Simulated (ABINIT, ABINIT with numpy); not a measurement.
# GaP (scaled on purpose to 0.92 of the tabulated volume): electron–phonon self-energy of the band edges in ABINIT, part 3 of 3

Wanted: Fan–Migdal and Debye–Waller terms at the band edges of GaP (scaled on purpose to 0.92 of the tabulated volume), and their convergence with the wavevector mesh.

ABINIT 10.8.3; DFT LDA, scalar-relativistic, plane waves, PseudoDojo norm-conserving pseudopotentials.

So far. Step 8 (Bands for the sum, k-mesh 24×24×24): Against step 4 (now k-mesh 24×24×24), the gap on the mesh of this run goes from 1.33 eV to 1.30 eV. Step 9 (The electron–phonon self-energy, k-mesh 24×24×24, fine …): On the mass shell the zero-point shift moves by +7 meV from the mesh before. The band edge has moved to another point of the mesh, so part of the change comes from another state.

## (10) Self-energy on 24×24×24, no Fröhlich term, k-mesh 24×24×24, fine mesh 24×24×24

File eph_q24-nofrohl.abi:

```
# electron-phonon self-energy
optdriver 7
eph_task 4
getddb_filepath "merged_DDB"
getdvdb_filepath "merged_DVDB"
getwfk_filepath "nscf24_19o_WFK"
getpot_filepath "gso_POT"
ddb_ngqpt 4 4 4
eph_ngqpt_fine 24 24 24
eph_stern 1
eph_intmeth 1
zcut 0.01 eV
tmesh 0.0 100.0 9
gw_qprange 0
symsigma 1
eph_frohl_ntheta 0
nfreqsp 241
freqspmax 2.4 eV
prtphdos 0
mixprec 1
boxcutmin 1.1
tolwfr 1.0d-14

# basis, mesh and filling
ecut 40.0
ngkpt 24 24 24
nshiftk 1
shiftk 0.0 0.0 0.0
istwfk *1
occopt 1
nband 19
nstep 100
diemac 9.0
prtebands 0
prtgsr 0

# cell and atoms
acell 3*1.0 Angstrom
rprim 
    -2.650547699 0.0 2.650547699
    0.0 2.650547699 2.650547699
    -2.650547699 2.650547699 0.0
ntypat 2
znucl 31 15
natom 2
typat 1 2
xred 
    0.0 0.0 0.0
    0.25 0.25 0.25
pp_dirpath "./pseudo"
pseudos "Ga.upf, P.upf"
```

Run with:

```
$ OMP_NUM_THREADS=1 mpirun -n 4 abinit eph_q24-nofrohl.abi > eph_q24-nofrohl.log
```

Output:

```text
- input  file    -> eph_q24-nofrohl.abi
- output file    -> eph_q24-nofrohl.abo
- root for input  files -> eph_q24-nofrohli
- root for output files -> eph_q24-nofrohlo

 Symmetries : space group F-4 3 m (#216); Bravais cF (face-center cubic)
================================================================================
 Values of the parameters that define the memory need of the present run
     intxc =       0    ionmov =       0      iscf =       7    lmnmax =       6
     lnmax =       6     mgfft =      24  mpssoang =       3    mqgrid =    3001
[...]
tolwfr      1.00000000E-14
            tmesh      0.00000000E+00  1.00000000E+02  9.00000000E+00
            typat      1  2
           xangst      0.0000000000E+00  0.0000000000E+00  0.0000000000E+00
[...]
xcart      0.0000000000E+00  0.0000000000E+00  0.0000000000E+00
                      -2.5044046174E+00  2.5044046174E+00  2.5044046174E+00
             xred      0.0000000000E+00  0.0000000000E+00  0.0000000000E+00
                       2.5000000000E-01  2.5000000000E-01  2.5000000000E-01
             zcut      3.67493222E-04 Hartree
            znucl       31.00000   15.00000

================================================================================
```

Wall time 3.7 min (4 MPI ranks of Intel Xeon 6975P-C (Granite Rapids), shared host); peak memory 0.47 GiB.

Numbers from this step:

```yaml
zero_point_shift_linearised: -46 meV
valence_shift: 22 meV, on the mass shell, 0 K
conduction_shift: -26 meV, on the mass shell, 0 K
gap_shift_at_300_k: -105 meV
```

Bands 1 to 9 are filled; E_QP and Z are left blank where the level sits near a pole and the linearised equation fails. Self energy, by row:

```
T (K)      k1      k2  k3  band  E_KS (eV)  E_QP (eV)  E_QP - E_KS (eV)  Re Sigma(E_KS) (eV)  Im Sigma(E_KS) (eV)      Z  Fan-Migdal (eV)  Debye-Waller (eV)
    0       0       0   0     7      5.078      5.099             0.021                0.022               -0.001  0.941           -1.003              1.025
    0       0       0   0     8      5.078      5.099             0.021                0.022               -0.001  0.941           -1.003              1.025
    0       0       0   0     9      5.078      5.099             0.021                0.022               -0.001  0.941           -1.003              1.025
    0       0       0   0    10      7.382      7.354            -0.028               -0.031               -0.006  0.892           -0.314              0.283
  300       0       0   0     7      5.078      5.116             0.037                0.045               -0.002  0.835           -4.038              4.083
  300       0       0   0     8      5.078      5.116             0.037                0.045               -0.002  0.835           -4.038              4.083
  300       0       0   0     9      5.078      5.116             0.037                0.045               -0.002  0.835           -4.038              4.083
  300       0       0   0    10      7.382      7.309            -0.073               -0.092               -0.017  0.787           -1.054              0.962
  600       0       0   0     7      5.078      5.135             0.056                0.081               -0.005  0.701           -7.899              7.979
  600       0       0   0     8      5.078      5.135             0.056                0.081               -0.005  0.701           -7.899              7.979
  600       0       0   0     9      5.078      5.135             0.056                0.081               -0.005  0.701           -7.899              7.979
  600       0       0   0    10      7.382      7.262             -0.12               -0.178               -0.034  0.677           -2.031              1.854
    0  0.4167  0.4167   0     8      2.198          -                 -                    0               -0.024      -           -0.263              0.263
    0  0.4167  0.4167   0     9      2.198          -                 -                    0               -0.024      -           -0.263              0.263
    0  0.4167  0.4167   0    10       6.38      6.355            -0.025               -0.026               -0.001   0.95           -0.681              0.655
  300  0.4167  0.4167   0     8      2.198      2.217             0.019                0.021               -0.053  0.905           -0.958               0.98
  300  0.4167  0.4167   0     9      2.198      2.217             0.019                0.021               -0.053  0.905           -0.958               0.98
  300  0.4167  0.4167   0    10       6.38      6.326            -0.054                -0.06               -0.002  0.897           -2.728              2.668
  600  0.4167  0.4167   0     8      2.198      2.231             0.033                0.045               -0.098  0.741           -1.859              1.904
  600  0.4167  0.4167   0     9      2.198      2.231             0.033                0.045               -0.098  0.741           -1.859              1.904
  600  0.4167  0.4167   0    10       6.38      6.288            -0.092               -0.113               -0.005  0.809           -5.337              5.223
```

Non-adiabatic Allen-Heine-Cardona theory, fixed cell. Shift of the fundamental gap, on the mass shell against temperature:

```
temperature (K)  shift of the fundamental gap, on the mass shell (meV)
              0                                                    -48
            100                                                    -57
            200                                                    -78
            300                                                   -105
            400                                                   -134
            500                                                   -163
            600                                                   -194
            700                                                   -225
            800                                                   -255
```

This run: without the analytic Froehlich term at the zone centre.

The two runs compared:

```
                                      quantity  this run  reference run on the same mesh  difference
   valence shift (meV, on the mass shell, 0 K)        22                              25          -3
conduction shift (meV, on the mass shell, 0 K)       -26                             -23          -3
                      gap shift at 300 K (meV)      -105                            -110           5
```

One result that differs is the valence shift, 22 meV, on the mass shell, 0 K against 25 meV, on the mass shell, 0 K.

## (11) Convergence with the mesh

This step: DFT LDA, scalar-relativistic, plane waves, PseudoDojo norm-conserving pseudopotentials (ABINIT with numpy post-processing).

Hardware: a CPU of Intel Xeon 6975P-C (Granite Rapids), shared host.

Fundamental gap on each mesh; potentials interpolated from the coarse mesh. Series, by row:

```
mesh of the sum  Kohn-Sham gap (eV)  zero-point shift, linearised quasiparticle equation (meV)  zero-point shift on the mass shell (meV)  the same without the Froehlich term at the zone centre (meV)  shift at 300 K on the mass shell (meV)  CPU time with the phonons (s)
          4x4x4               1.334                                                        -64                                       -98                                                           -80                                    -147                          12467
          8x8x8               1.334                                                        -61                                       -68                                                           -53                                    -131                          12532
       16x16x16               1.297                                                        -53                                       -55                                                           -48                                    -114                          12982
       24x24x24               1.302                                                        -45                                       -48                                                           -48                                    -110                          13967
```

## (12) What came out

| Property | Result |
| --- | --- |
| Kohn–Sham gap | 1.30 eV |
| zero-point shift of the gap, 4×4×4 wavevectors | -98 meV on the mass shell, -64 meV linearised |
| zero-point shift of the gap, 8×8×8 wavevectors | -68 meV on the mass shell, -61 meV linearised |
| zero-point shift of the gap, 16×16×16 wavevectors | -55 meV on the mass shell, -53 meV linearised |
| zero-point shift of the gap, 24×24×24 wavevectors | -48 meV on the mass shell, -45 meV linearised |
| shift at 300 K, densest mesh | -110 meV |

Zero-point motion shifts the gap of GaP (scaled on purpose to 0.92 of the tabulated volume) by -48 meV on the densest mesh, 4 % of the Kohn–Sham gap, and heating to 300 K adds -62 meV. The cell is of space group F-43m, at a pressure of 5 GPa at this level. On the densest mesh the valence top moves by +25 meV and the conduction bottom by -23 meV at 0 K. The last refinement of the mesh changed the shift by +7 meV, which is small against the shift. On the 4×4×4, 8×8×8 and 16×16×16 mesh the band edge falls on another point than on the densest one, so the state is not quite the same. Thermal expansion and anharmonic terms are left out, and cutoffs and meshes are modest. On the mass shell means the self-energy taken at the Kohn–Sham level; linearised means that value times the weight Z. Spin–orbit coupling is left out, which can shift and split bands of the heavier elements.

[Launcher and loader lines and one remark on files are left out of these logs.]

[Logs are printed without paths, hosts, clocks, repeated set-up lines and the standing remarks that a program may print on its own settings, such as how far it seeks lower states.]

[Hosts, paths, dates, database ids (printed as entryN), source tags and the programs' standing remarks are cut or masked in the printed files.]
